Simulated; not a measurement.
Planning a run of the program on Ga2S3 (Cc). The input:

```yaml
crystal:
  lattice:
    - [5.5535, -3.1975, 0.0]
    - [5.5535, 3.1975, 0.0]
    - [-3.6339226554, 0.0, 6.0074160114]
  atoms:
    - { symbol: Ga, position: [0.63979, 0.44447, 0.12512] }
    - { symbol: Ga, position: [0.44447, 0.63979, 0.62512] }
    - { symbol: Ga, position: [0.2682, 0.13232, 0.11559] }
    - { symbol: Ga, position: [0.13232, 0.2682, 0.61559] }
    - { symbol: S, position: [0.9089, 0.0811, 0.9838] }
    - { symbol: S, position: [0.0811, 0.9089, 0.4838] }
    - { symbol: S, position: [0.4303, 0.2453, 0.4999] }
    - { symbol: S, position: [0.2453, 0.4303, 0.9999] }
    - { symbol: S, position: [0.5901, 0.7581, 0.0084] }
    - { symbol: S, position: [0.7581, 0.5901, 0.5084] }
kpoints:
  mp_grid: { grid: [2, 2, 2] }
hamiltonian:
  xc: lda
  pseudopotentials: { kind: nc }
scf:
  occupations: { method: fixed }
gw:
  n_empty_bands: 890
  ecut_chi: 150.0
  qp_bands: [v6, c3]
  qp_kpoints: [[0, 0, 0]]
  screening: { model: contour_deformation }
```

```sh
dft run input.yaml --threads 3 --pin off --max-ram 92160MiB --backend cuda --events-out ev --progress --plain --runs-dir out --devices 1 --max-vram 13GiB
```

**Question.** Estimate wall time and host memory on 1 × NVIDIA H100 80GB HBM3 (shared by 6 runs) with 3 threads of AMD EPYC 7R13 (Zen 3), shared host.

It took 32 s; on shared hardware allow 16 s to 64 s. Peak host memory was 3.4 GiB. The sizes that set the cost: 17369 plane waves a state, 6 irreducible k points, 934 bands summed, 895 plane waves in the screening and 8 SCF cycles.

The screening grows as filled bands × empty bands × pairs of k points, times the square of the screening basis for the matrix.

[Paths, hosts, dates, memory and timing lines, banners, echoed tables and standing remarks are left out of the program output.]

[Logs are printed without paths, hosts, clocks, repeated set-up lines and the standing remarks that a program may print on its own settings, such as how far it seeks lower states.]

[Runs of the session that timed out or met a known fault of the program may be left out.]

[Cells called generated may have been cut or substituted from an entry of the Crystallography Open Database or the Materials Project.]

[Hosts, paths, dates, database ids (printed as entryN), source tags and the programs' standing remarks are cut or masked in the printed files.]
